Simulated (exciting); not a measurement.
SrAs2O6, space group P-31m, O K edge of atom 4, with 2 As at 1.84 Å (bent, 100°, site symmetry m); the tensor is averaged over the atoms equivalent by symmetry. Method: exciting, all-electron LAPW+lo, LDA, exchange and screened direct term (singlet BSE), 3×3×3 shifted k points, 43 conduction bands, |G+q| up to 3 bohr⁻¹, full RPA screening with nempty = 75, Lorentzian half width 0.45 eV.

```
Sr As O
1.0
     4.87850    0.00000    0.00000
    -2.43925    4.22491    0.00000
     0.00000    0.00000    5.45107
Sr As O
1 2 6
Direct
  0.00000 0.00000 0.00000
  0.66667 0.33333 0.50000
  0.33333 0.66667 0.50000
  0.61645 0.00000 0.69060
  0.38355 0.00000 0.30940
  0.61645 0.61645 0.30940
  0.38355 0.38355 0.69060
  0.00000 0.38355 0.30940
  0.00000 0.61645 0.69060
```

Energy from the Kohn–Sham onset, core level to the lowest empty state found on the meshes used; scaled to the maximum of the polarisation mean:

```csv
E (eV),curve 1,curve 2
-5.0,0.02,0.02
-4.5,0.02,0.03
-4.0,0.03,0.03
-3.5,0.04,0.05
-3.0,0.05,0.07
-2.5,0.09,0.13
-2.0,0.19,0.27
-1.5,0.50,0.74
-1.0,0.58,1.03
-0.5,0.31,0.41
0.0,0.27,0.22
0.5,0.20,0.16
1.0,0.14,0.12
1.5,0.14,0.11
2.0,0.23,0.15
2.5,0.46,0.27
3.0,0.51,0.42
3.5,0.41,0.56
4.0,0.46,0.59
4.5,0.52,0.60
5.0,0.58,0.55
5.5,0.51,0.46
6.0,0.40,0.37
6.5,0.30,0.32
7.0,0.26,0.29
7.5,0.24,0.26
8.0,0.23,0.23
8.5,0.22,0.24
9.0,0.19,0.24
9.5,0.17,0.20
10.0,0.15,0.13
10.5,0.16,0.11
11.0,0.18,0.11
11.5,0.16,0.12
12.0,0.12,0.10
12.5,0.12,0.09
13.0,0.10,0.10
13.5,0.11,0.11
14.0,0.11,0.10
14.5,0.12,0.09
15.0,0.11,0.09
15.5,0.11,0.09
16.0,0.11,0.08
16.5,0.11,0.08
17.0,0.10,0.09
17.5,0.10,0.08
18.0,0.10,0.07
18.5,0.09,0.08
19.0,0.09,0.08
19.5,0.09,0.09
20.0,0.09,0.09
```

Q: The curves are the diagonal elements of Im ε for ε ∥ c and ⊥ c. Which is which?

Curve 1: ε ∥ c, maxima -1.2 eV (0.69), 2.8 eV (0.56) and 5.0 eV (0.58); 2 lower ones aren't listed. Curve 2: ε ⊥ c, maxima -1.2 eV (1.15) and 4.5 eV (0.60). A K edge probes the empty p states along ε, which follow the bonds' lengths and directions.

Measured cost of this study's runs, whether or not they are used above (exciting, LDA, LAPW, SrAs2O6, 9 atoms, k-mesh 3×3×3), all on 2 MPI ranks of Arm Neoverse V1, shared host:

| run | empty bands | runs | wall time |
| --- | --- | --- | --- |
| SCF | – | 2 | 4.8 to 5 min each |
| core-level BSE | 43 | 1 | 35 min |

Each time is that of one step. Some steps read the files of earlier runs, which need not all be listed here.

[Banner, clock and machine lines of the logs are left out without a mark of their own.]

[Logs are printed without paths, hosts, clocks, repeated set-up lines and the standing remarks that a program may print on its own settings, such as how far it seeks lower states.]

[Hosts, paths, dates, database ids (printed as entryN), source tags and the programs' standing remarks are cut or masked in the printed files.]
